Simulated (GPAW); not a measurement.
## A GW chain in GPAW: LiTaO3 (R3c)

Wanted: ground state, empty states, screening and self-energy for LiTaO3 (R3c).

Main program and level: GPAW 26.7.0; LDA and many-body steps on it, plane waves.

### 1. Set-up

Symmetry: R3c, No. 161, trigonal system. Conventional cell: a = 5.154 Å, b = 5.154 Å, c = 13.783 Å, α = 90.00°, β = 90.00°, γ = 120.00°. Nearest to Li lie 6 O at 2.04 to 2.31 Å. Ta has 6 O at 1.91 to 2.07 Å nearest. Nearest to O lie 2 Ta at 1.91 to 2.07 Å and 2 Li at 2.04 to 2.31 Å. Farther neighbours and most contacts between anions are not listed.

Coordinates:

```cif
data_structure
_symmetry_space_group_name_H-M 'R3c:H'
_symmetry_Int_Tables_number 161
_cell_length_a 5.1540
_cell_length_b 5.1540
_cell_length_c 13.7830
_cell_angle_alpha 90.000
_cell_angle_beta 90.000
_cell_angle_gamma 120.000
_cell_volume 317.08
loop_
_atom_site_label
_atom_site_type_symbol
_atom_site_symmetry_multiplicity
_atom_site_Wyckoff_symbol
_atom_site_fract_x
_atom_site_fract_y
_atom_site_fract_z
_atom_site_occupancy
Li1 Li 6 a 0.66667 0.33333 0.05253 1
Ta1 Ta 6 a 0.66667 0.33333 0.33243 1
O1 O 18 b 0.01004 0.38280 0.26353 1
```

The cell and positions come from the Crystallography Open Database and are kept as given unless a step says otherwise. Spin-orbit coupling is left out unless a step names it.

### 2. Ground state

This step: GPAW 26.7.0; DFT, LDA, plane waves, PAW.

The ground-state density comes first.

run.py reads:

```python
import json
import numpy as np
from gpaw.mpi import world
from ase import Atoms
from gpaw import GPAW, PW, FermiDirac

atoms = Atoms(['Li', 'Li', 'Ta', 'Ta', 'O', 'O', 'O', 'O', 'O', 'O'],
    cell=[[2.5770000000, 1.4878316437, 4.5943333333],
      [-2.5770000000, 1.4878316437, 4.5943333333],
      [0.0000000000, -2.9756632874, 4.5943333333]],
    scaled_positions=[[0.2808000000, 0.2808000000, 0.2808000000],
      [0.7808000000, 0.7808000000, 0.7808000000],
      [0.0009000000, 0.0009000000, 0.0009000000],
      [0.5009000000, 0.5009000000, 0.5009000000],
      [0.1192700000, 0.3637000000, 0.7264300000],
      [0.7264300000, 0.1192700000, 0.3637000000],
      [0.3637000000, 0.7264300000, 0.1192700000],
      [0.2264300000, 0.8637000000, 0.6192700000],
      [0.8637000000, 0.6192700000, 0.2264300000],
      [0.6192700000, 0.2264300000, 0.8637000000]],
    pbc=(True, True, True))
calc = GPAW(mode=PW(600),
    xc='LDA',
    kpts={'size': (6, 6, 6), 'gamma': True},
    occupations=FermiDirac(0.001),
    nbands=-11,
    convergence={'density': 1e-6, 'bands': -3},
    maxiter=100,
    txt='gs.txt')
atoms.calc = calc
res = {'energy': atoms.get_potential_energy()}
kpts = calc.get_ibz_k_points()
res['kpts'] = kpts
res['eigenvalues'] = [calc.get_eigenvalues(kpt=k) for k in range(len(kpts))]
res['n_electrons'] = calc.get_number_of_electrons()
calc.write('gs.gpw')

if world.rank == 0:
    with open('result.json', 'w') as f:
        json.dump(res, f, default=lambda x: x.tolist())
```

Launch:

```sh
$ mpirun -n 8 gpaw python run.py
```

Numbers of over 12 decimals in the logs are rounded to 6 here.

The program printed:

```text
__  _  _
 | _ |_)|_||  |
 |__||  | ||/\| - 26.7.0

Input parameters:
  mode=PW(ecut=600.0),
  convergence={'density': 1e-06, 'bands': -3},
  kpts=MonkhorstPack(size=(6, 6, 6), gamma=True),
  maxiter=100,
  nbands=-11,
  occupations=Occupations(name='fermi-dirac', width=0.001, fixmagmom=False),
  xc=XC(name='LDA')
  [... matrices ...]
Diagonalizing LCAO Hamiltonian
Converting LCAO to pw mode

            Li

               O
        O
            TaO
          O
                O
          O
            Li

            Ta

Atoms  # Å, Bohr magnetons
|   | symbol |         x |         y |         z |    initial magnetic moments |
| 0 |     Li |  0.000000 |  0.000000 |  3.870266 | ( 0.0000,  0.0000,  0.0000) |
| 1 |     Li | -0.000000 |  0.000000 | 10.761766 | ( 0.0000,  0.0000,  0.0000) |
| 2 |     Ta | -0.000000 | -0.000000 |  0.012405 | ( 0.0000,  0.0000,  0.0000) |
| 3 |     Ta |  0.000000 | -0.000000 |  6.903905 | ( 0.0000,  0.0000,  0.0000) |
| 4 |      O | -0.629896 | -1.443033 |  5.556387 | ( 0.0000,  0.0000,  0.0000) |
| 5 |      O |  1.564651 |  0.176010 |  5.556387 | ( 0.0000,  0.0000,  0.0000) |
| 6 |      O | -0.934755 |  1.267023 |  5.556387 | ( 0.0000,  0.0000,  0.0000) |
| 7 |      O | -1.642245 | -0.220809 |  7.853553 | ( 0.0000,  0.0000,  0.0000) |
| 8 |      O |  0.629896 |  1.532630 |  7.853553 | ( 0.0000,  0.0000,  0.0000) |
| 9 |      O |  1.012349 | -1.311821 |  7.853553 | ( 0.0000,  0.0000,  0.0000) |

Unit cell  # Å
| periodic |         x |         y |        z |  lengths |    angles |
|      yes |  2.577000 |  1.487832 | 4.594333 | 5.473799 | 56.170950 |
|      yes | -2.577000 |  1.487832 | 4.594333 | 5.473799 | 56.170950 |
|      yes |  0.000000 | -2.975663 | 4.594333 | 5.473799 | 56.170950 |

Number of symmetries: 3
Symmetry operations  # r_c * U_cc + t_c -> r_c
|   | kind |            matrix            |
| 0 |  E   |  1, 0, 0,  0, 1, 0,  0, 0, 1 |
| 1 |  C3  |  0, 1, 0,  0, 0, 1,  1, 0, 0 |
| 2 |  C3  |  0, 0, 1,  1, 0, 0,  0, 1, 0 |

BZ-sampling:
  Number of BZ points: 216
  Number of IBZ points: 40

  Monkhorst-Pack size: [6, 6, 6]
  Monkhorst-Pack shift: [0.083333, 0.083333, 0.083333]

K-points  # in reciprocal-cell coordinates
|     |                                coordinates |     weight |
|   0 | (  0.00000000,   0.00000000,   0.00000000) | 0.00462963 |
|   1 | (  0.16666667,   0.00000000,  -0.16666667) | 0.02777778 |
|   2 | (  0.16666667,   0.00000000,   0.00000000) | 0.02777778 |
|   3 | (  0.16666667,   0.16666667,  -0.16666667) | 0.02777778 |
|   4 | (  0.16666667,   0.16666667,   0.00000000) | 0.02777778 |
|   5 | (  0.16666667,   0.16666667,   0.16666667) | 0.00925926 |
|   6 | (  0.33333333,  -0.16666667,  -0.33333333) | 0.02777778 |
|   7 | (  0.33333333,  -0.16666667,  -0.16666667) | 0.02777778 |
|   8 | (  0.33333333,  -0.16666667,   0.00000000) | 0.02777778 |
|   9 | (  0.33333333,  -0.16666667,   0.16666667) | 0.02777778 |
| ... |                                            |            |
|  39 | (  0.50000000,   0.50000000,   0.50000000) | 0.00462963 |

Plane wave coefficients: 3549
Cutoff: 600.0 eV

Spin-components: 1 (collinear spins)
Bands:           43
Projectors:      48
Spin-degeneracy: 2
Datatype:        complex128

  Storage: CPU
  Wave functions: 97_613_440 bytes (12_201_680 per core)
  Projectors: 74_912_640 bytes (9_364_080 per core)
  [... matrices ...]
Parallelization:
  kpt:    8
  domain: 1
  band:   1

Density:
  Valence electrons: 64.0
  Components: 1
  Grid points: [32 32 32]
  Charge: 0.0  # |e|

Potential:
  Grid points: [32 32 32]

species:
  Li:
    name:    Lithium
    Z:       3.0
    valence: 1
    core:    2
    charge:  0.0  # [|e|]
    compensation charges:
      type: gauss
      rc: 0.33  # [Å]
      lmax: 2
    cutoffs:
      filter: 1.91  # [Å]
      core: 2.55  # [Å]
    projectors
    | kind |    occ | energy [eV] | rcut [Å] |
    |   2s |  1.000 |      -2.874 |    1.058 |
    |   2p |  0.000 |      -1.126 |    1.058 |
    |    s |        |      24.338 |    1.058 |

    Using partial waves for Li as LCAO basis

  Ta:
    name:    Tantalum
    Z:       73.0
    valence: 13
    core:    60
    charge:  0.0  # [|e|]
    compensation charges:
      type: gauss
      rc: 0.42  # [Å]
      lmax: 2
    cutoffs:
      filter: 2.36  # [Å]
      core: 3.45  # [Å]
    projectors
    | kind |    occ | energy [eV] | rcut [Å] |
    |   5s |  2.000 |     -72.979 |    1.365 |
    |   6s |  2.000 |      -5.599 |    1.365 |
    |   5p |  6.000 |     -39.590 |    1.349 |
    |   6p |  0.000 |      -1.483 |    1.349 |
    |   5d |  3.000 |      -3.794 |    1.307 |
    |    d |        |      23.417 |    1.307 |

    Using partial waves for Ta as LCAO basis

  O:
    name:    Oxygen
    Z:       8.0
    valence: 6
    core:    2
    charge:  0.0  # [|e|]
    compensation charges:
      type: gauss
      rc: 0.21  # [Å]
      lmax: 2
    cutoffs:
      filter: 1.17  # [Å]
      core: 0.83  # [Å]
    projectors
    | kind |    occ | energy [eV] | rcut [Å] |
    |   2s |  2.000 |     -23.752 |    0.688 |
    |   2p |  4.000 |      -9.195 |    0.598 |
    |    s |        |       3.459 |    0.688 |
    |    p |        |      18.016 |    0.598 |
    |    d |        |       0.000 |    0.619 |

    Using partial waves for O as LCAO basis

Reference energy: -860411.305165  # eV

eigensolver:
  PPCG
  Converge bands: -3
  niter=2

density mixing:
  MSR1-Mixer
  Pratt-step length: 0.05
  Maximum mixing coefficient: 0.75
  Old densities: 10
  SVD Regularization: 0.005
  Good broyden scale: 1.0
  Trust region scale: 1.0
  Backstep threshold: 4.0
  History deletion threshold: 6.0
  Fourier metric: weight=20.0, sigma=0.015

occupation numbers:
  Fermi-Dirac:
    width: 0.0010  # eV

poisson solver:
  ecut: 4800.0  # eV

xc functional:
  name: None

Initialization done in: 10.451 s

convergence criteria:
- Maximum integral of absolute [dens]ity change: 1e-06 electrons / valence electron
- Maximum [total energy] change in last 3 cyles: 0.0005 eV / valence electron
- Maximum integral of absolute [eigenst]ate change: 4e-08 eV^2 / valence electron
maximum number of iterations: 100

SCF iterations
|iter     |     time |      energy | eigst |  dens |
|iter:   1|  | -100.347420 | +0.54 |       |
|iter:   2|  |  -97.170897 | -0.86 | -0.78 |
|iter:   3|  |  -89.353132 | +0.36 | -0.84 |
|iter:   4|  |  -89.235598 | -1.17 | -1.48 |
|iter:   5|  |  -89.209224 | -1.59 | -1.72 |
|iter:   6|  |  -89.206778c| -2.23 | -2.65 |
|iter:   7|  |  -89.206674c| -2.59 | -3.11 |
|iter:   8|  |  -89.206675c| -2.99 | -3.72 |
|iter:   9|  |  -89.206673c| -3.19 | -4.11 |
|iter:  10|  |  -89.206673c| -3.48 | -4.48 |
|iter:  11|  |  -89.206673c| -3.72 | -5.33 |
|iter:  12|  |  -89.206673c| -3.90 | -5.68 |
|iter:  13|  |  -89.206673c| -4.07 | -6.14c|
|iter:  14|  |  -89.206673c| -4.28 | -6.67c|
|iter:  15|  |  -89.206673c| -4.47 | -7.32c|
|iter:  16|  |  -89.206673c| -4.75 | -8.04c|
|iter:  17|  |  -89.206673c| -4.94 | -8.64c|
|iter:  18|  |  -89.206673c| -5.11 | -9.28c|
|iter:  19|  |  -89.206673c| -5.32 | -9.91c|
|iter:  20|  |  -89.206673c| -5.58 |-10.51c|
|iter:  21|  |  -89.206673c| -5.77 |-10.68c|
|iter:  22|  |  -89.206673c| -6.14 |-11.39c|
|iter:  23|  |  -89.206673c| -6.33 |-11.67c|
|iter:  24|  |  -89.206673c| -6.83 |-12.03c|
|iter:  25|  |  -89.206673c| -6.95 |-12.23c|
|iter:  26|  |  -89.206673c| -7.40c|-12.65c|

Converged in 26 steps
SCF loop duration: 66.477 s (2.557 s/step)
Energy contributions relative to reference atoms: (reference = -860411.305165)
  [... matrices ...]
Energy contributions:
  Kinetic:          70.500078
  Coulomb:         -83.294893
  Zero:              0.676918
  External:          0.000000
  Xc:              -77.088775
  Entropy:          -0.000000
  Spinorbit:         0.000000
  ----------------------------
  Free energy:     -89.206673
  Extrapolated:    -89.206673

dipole moment: (-0.000000, 0.000000, -51.510180)  # |e|*Ang

Fermi level: 5.645
Eigenvalues  # (at kpt = [0.000, 0.000, 0.000])
| band index |      eig [eV] | occ [0-2] |
|          0 |       -62.660 |     2.000 |
|        ... |               |           |
|         24 |         3.262 |     2.000 |
|         25 |         3.361 |     2.000 |
|         26 |         3.361 |     2.000 |
|         27 |         3.551 |     2.000 |
|         28 |         3.551 |     2.000 |
|         29 |         3.657 |     2.000 |
|         30 |         4.025 |     2.000 |
|         31 |         4.025 |     2.000 |
|         32 |         7.796 |     0.000 |
[...]
|         36 |         9.882 |     0.000 |
|         37 |        10.417 |     0.000 |
|         38 |        10.880 |     0.000 |
|         39 |        12.989 |     0.000 |
|        ... |               |           |
|         42 |        15.438 |     0.000 |

Gap: 3.749 eV
Transition (v -> c):
  (s=0, k=5, n=31, [0.17, 0.17, 0.17]) -> (s=0, k=0, n=32, [0.00, 0.00, 0.00])
Direct/indirect transitions are different
Direct gap: 3.771 eV
Transition at: (s=0, k=0, n=31, [0.00, 0.00, 0.00])
# Writing to gs.gpw (mode='')
  [... matrices ...]
```

The job ended after 81 s (8 MPI ranks of Intel Xeon at 2.50GHz (Skylake/Cascade Lake), shared host; peak memory 2 GiB).

Numbers from this step:

```yaml
total_energy: -89.2067 eV
gap: 3.749 eV
k_of_the_valence_top: 0.1667, 0.1667, 0.1667
k_of_the_conduction_bottom: 0, 0, 0
least_direct_gap: 3.771 eV
```

The gap is indirect, with the least direct gap 0.02 eV higher.

### 3. Bands along the symmetry lines

Levels along a band path, at the cheap level, show where the edges lie and whether the meshes to come will hold them.

run.py reads:

```python
import json
import numpy as np
from gpaw.mpi import world
from gpaw import GPAW

path = [[0.000000, 0.000000, 0.000000],
    [-0.062500, -0.062500, -0.062500],
    [-0.125000, -0.125000, -0.125000],
    [-0.187500, -0.187500, -0.187500],
    [-0.250000, -0.250000, -0.250000],
    [-0.312500, -0.312500, -0.312500],
    [-0.375000, -0.375000, -0.375000],
    [-0.437500, -0.437500, -0.437500],
    [-0.500000, -0.500000, -0.500000],
    [-0.500000, -0.467073, -0.532927],
    [-0.500000, -0.434145, -0.565855],
    [-0.500000, -0.401218, -0.598782],
    [-0.500000, -0.368291, -0.631709],
    [-0.500000, -0.335364, -0.664636],
    [-0.500000, -0.302436, -0.697564],
    [-0.500000, -0.269509, -0.730491],
    [-0.500000, -0.236582, -0.763418],
    [-0.236582, 0.236582, -0.500000],
    [-0.207009, 0.207009, -0.500000],
    [-0.177436, 0.177436, -0.500000],
    [-0.147864, 0.147864, -0.500000],
    [-0.118291, 0.118291, -0.500000],
    [-0.088718, 0.088718, -0.500000],
    [-0.059145, 0.059145, -0.500000],
    [-0.029573, 0.029573, -0.500000],
    [0.000000, 0.000000, -0.500000],
    [0.000000, 0.000000, -0.437500],
    [0.000000, 0.000000, -0.375000],
    [0.000000, 0.000000, -0.312500],
    [0.000000, 0.000000, -0.250000],
    [0.000000, 0.000000, -0.187500],
    [0.000000, 0.000000, -0.125000],
    [0.000000, 0.000000, -0.062500],
    [0.000000, 0.000000, 0.000000],
    [0.000000, 0.046036, -0.046036],
    [0.000000, 0.092073, -0.092073],
    [0.000000, 0.138109, -0.138109],
    [0.000000, 0.184145, -0.184145],
    [0.000000, 0.230182, -0.230182],
    [0.000000, 0.276218, -0.276218],
    [0.000000, 0.322255, -0.322255],
    [-0.000000, 0.368291, -0.368291],
    [-0.368291, 0.000000, -0.631709],
    [-0.384755, 0.000000, -0.615245],
    [-0.401218, 0.000000, -0.598782],
    [-0.417682, 0.000000, -0.582318],
    [-0.434145, 0.000000, -0.565855],
    [-0.450609, 0.000000, -0.549391],
    [-0.467073, 0.000000, -0.532927],
    [-0.483536, 0.000000, -0.516464],
    [-0.500000, 0.000000, -0.500000],
    [-0.437500, 0.000000, -0.437500],
    [-0.375000, 0.000000, -0.375000],
    [-0.312500, 0.000000, -0.312500],
    [-0.250000, 0.000000, -0.250000],
    [-0.187500, 0.000000, -0.187500],
    [-0.125000, 0.000000, -0.125000],
    [-0.062500, 0.000000, -0.062500],
    [0.000000, 0.000000, 0.000000]]
calc = GPAW('gs.gpw').fixed_density(kpts=path,
    symmetry='off',
    nbands=42,
    convergence={'bands': 38},
    txt='bands.txt')
res = {}
kpts = calc.get_ibz_k_points()
res['kpts'] = kpts
res['eigenvalues'] = [calc.get_eigenvalues(kpt=k) for k in range(len(kpts))]
res['n_electrons'] = calc.get_number_of_electrons()

if world.rank == 0:
    with open('result.json', 'w') as f:
        json.dump(res, f, default=lambda x: x.tolist())
```

Launch:

```sh
$ mpirun -n 8 gpaw python run.py
```

The program printed:

```text
Diagonalizing LCAO Hamiltonian
Converting LCAO to pw mode
convergence criteria:
- Maximum integral of absolute [eigenst]ate change: 4e-08 eV^2 / valence electron
maximum number of iterations: 100

SCF iterations
|iter     |     time |      energy | eigst |  dens |
|iter:   1|  |             | +0.25 |       |
|iter:   2|  |             | -1.27 |       |
|iter:   3|  |             | -2.43 |       |
[...]
|iter:  10|  |             | -6.59 |       |
|iter:  11|  |             | -7.14 |       |
|iter:  12|  |             | -7.50c|       |
SCF steps: 12
  __  _  _
 | _ |_)|_||  |
 |__||  | ||/\| - 26.7.0

Input parameters:
  mode=PW(ecut=600.0),
  convergence={'bands': 38},
  gpts=array([32, 32, 32]),
  kpts=KPoints(kpts=array([[ 0.      ,  0.      ,  0.      ],
         [-0.0625  , -0.0625  , -0.0625  ],
         [-0.125   , -0.125   , -0.125   ],
         [-0.1875  , -0.1875  , -0.1875  ],
[...]
[-0.5     , -0.467073, -0.532927],
         [-0.5     , -0.434145, -0.565855],
         [-0.5     , -0.401218, -0.598782],
[...]
[-0.5     , -0.236582, -0.763418],
         [-0.236582,  0.236582, -0.5     ],
         [-0.207009,  0.207009, -0.5     ],
         [-0.177436,  0.177436, -0.5     ],
[...]
[-0.059145,  0.059145, -0.5     ],
         [-0.029573,  0.029573, -0.5     ],
         [ 0.      ,  0.      , -0.5     ],
         [ 0.      ,  0.      , -0.4375  ],
         [ 0.      ,  0.      , -0.375   ],
[...]
[ 0.      ,  0.      , -0.0625  ],
         [ 0.      ,  0.      ,  0.      ],
         [ 0.      ,  0.046036, -0.046036],
         [ 0.      ,  0.092073, -0.092073],
         [ 0.      ,  0.138109, -0.138109],
         [ 0.      ,  0.184145, -0.184145],
         [ 0.      ,  0.230182, -0.230182],
         [ 0.      ,  0.276218, -0.276218],
         [ 0.      ,  0.322255, -0.322255],
         [-0.      ,  0.368291, -0.368291],
         [-0.368291,  0.      , -0.631709],
         [-0.384755,  0.      , -0.615245],
         [-0.401218,  0.      , -0.598782],
[...]
[-0.467073,  0.      , -0.532927],
         [-0.483536,  0.      , -0.516464],
[...]
[-0.125   ,  0.      , -0.125   ],
         [-0.0625  ,  0.      , -0.0625  ],
         [ 0.      ,  0.      ,  0.      ]])),
  maxiter=100,
  nbands=42,
  occupations=Occupations(name='fermi-dirac', width=0.001, fixmagmom=False),
  parallel={},
  symmetry=Symmetry(point_group=False, time_reversal=False),
  xc=XC(name='LDA')
  [... matrices ...]
timing:  # [seconds]
  Total: 0.102  # ━━━━━━━━━━━━━━━━━━━━━━━━━━━━━━━━━━━━━━━━━━━━━━━━━━━━━━━━━━━
```

It took 60 s on 8 MPI ranks; peak memory 2.2 GiB; 7.9 min of CPU time.

Numbers from this step:

- gap: 3.751 eV
- k of the valence top: -0.125, -0.125, -0.125
- k of the conduction bottom: 0, 0, 0
- least direct gap: 3.771 eV

The gap is 3.751 eV, +0.001 eV from the run before at this level.

The electronic bands at the labelled points (eV, zero at the top of the highest filled band):

```
     point  band 29  band 30  band 31  band 32  band 33  band 34  band 35  band 36
         Γ    -0.49    -0.39    -0.02    -0.02     3.75     3.75     4.11     5.84
   halfway    -0.54    -0.54    -0.03    -0.03     4.37     4.37     4.42     5.94
         T    -0.30    -0.30    -0.30    -0.30     5.13     5.13     5.43     5.43
   halfway    -0.59    -0.59    -0.29    -0.29     4.72     4.72     5.31     5.31
        H2    -0.70    -0.70    -0.31    -0.31     4.32     4.32     5.18     5.18
jump to H0    -0.70    -0.70    -0.31    -0.31     4.32     4.32     5.18     5.18
   halfway    -0.48    -0.48    -0.22    -0.22     4.31     4.31     5.24     5.24
         L    -0.36    -0.36    -0.24    -0.24     4.55     4.55     5.23     5.23
   halfway    -0.42    -0.36    -0.19    -0.07     4.03     4.07     4.49     5.73
         Γ    -0.49    -0.39    -0.02    -0.02     3.75     3.75     4.11     5.84
   halfway    -0.46    -0.35    -0.29    -0.03     4.09     4.36     4.51     5.42
        S0    -0.84    -0.53    -0.45    -0.15     3.95     4.49     5.16     5.22
jump to S2    -0.84    -0.53    -0.45    -0.15     3.95     4.49     5.16     5.22
   halfway    -0.86    -0.66    -0.43    -0.20     3.83     4.48     5.12     5.18
         F    -0.89    -0.59    -0.45    -0.26     3.82     4.47     5.08     5.16
   halfway    -0.58    -0.40    -0.22    -0.10     3.84     4.48     4.67     5.28
         Γ    -0.49    -0.39    -0.02    -0.02     3.75     3.75     4.11     5.84
```

### 4. Empty states on the mesh, 4×4×4 mesh, 249 bands

The sums over transitions need many empty states on a uniform mesh; this step solves for them.

run.py reads:

```python
import json
import numpy as np
from gpaw.mpi import world
from gpaw import GPAW

calc = GPAW('gs.gpw').fixed_density(kpts={'size': (4, 4, 4), 'gamma': True},
    nbands=290,
    convergence={'bands': 249},
    txt='nscf.txt')
calc.write('full.gpw', mode='all')
res = {}
kpts = calc.get_ibz_k_points()
res['kpts'] = kpts
res['eigenvalues'] = [calc.get_eigenvalues(kpt=k) for k in range(len(kpts))]
res['n_electrons'] = calc.get_number_of_electrons()

if world.rank == 0:
    with open('result.json', 'w') as f:
        json.dump(res, f, default=lambda x: x.tolist())
```

Launch:

```sh
$ mpirun -n 8 gpaw python run.py
```

The program printed:

```text
Diagonalizing LCAO Hamiltonian
Converting LCAO to pw mode
convergence criteria:
- Maximum integral of absolute [eigenst]ate change: 4e-08 eV^2 / valence electron
maximum number of iterations: 100

SCF iterations
|iter     |     time |      energy | eigst |  dens |
|iter:   1|  |             | +4.20 |       |
|iter:   2|  |             | +3.01 |       |
|iter:   3|  |             | +1.87 |       |
[...]
|iter:  13|  |             | -6.82 |       |
|iter:  14|  |             | -7.39 |       |
|iter:  15|  |             | -7.67c|       |
SCF steps: 15
  __  _  _
 | _ |_)|_||  |
 |__||  | ||/\| - 26.7.0

Input parameters:
  mode=PW(ecut=600.0),
  convergence={'bands': 249},
  gpts=array([32, 32, 32]),
  kpts=MonkhorstPack(size=(4, 4, 4), gamma=True),
  maxiter=100,
  nbands=290,
  occupations=Occupations(name='fermi-dirac', width=0.001, fixmagmom=False),
  parallel={},
  xc=XC(name='LDA')
# Writing to full.gpw (mode='all')
  [... matrices ...]

timing:  # [seconds]
  Total: 0.516  # ━━━━━━━━━━━━━━━━━━━━━━━━━━━━━━━━━━━━━━━━━━━━━━━━━━━━━━━━━━━
```

Run time: 2.2 min. Hardware: 8 MPI ranks; peak memory 2.6 GiB; 18 min of CPU time.

This step gave:

```yaml
gap: 3.771 eV
k_of_the_valence_top: 0, 0, 0
k_of_the_conduction_bottom: 0, 0, 0
least_direct_gap: 3.771 eV
k_points_computed: 14
lowest_point_of_the_top_converged_band_above_the_valence_top: 86.9525 eV
```

On this mesh the gap is 3.771 eV.

[end of part 1 of 2]

[Paths, hosts, dates, memory and timing lines, banners, echoed tables and standing remarks are left out of the program output.]

[Logs are printed without paths, hosts, clocks, repeated set-up lines and the standing remarks that a program may print on its own settings, such as how far it seeks lower states.]

[Runs of the session that timed out or met a known fault of the program may be left out.]

[Hosts, paths, dates, database ids (printed as entryN), source tags and the programs' standing remarks are cut or masked in the printed files.]
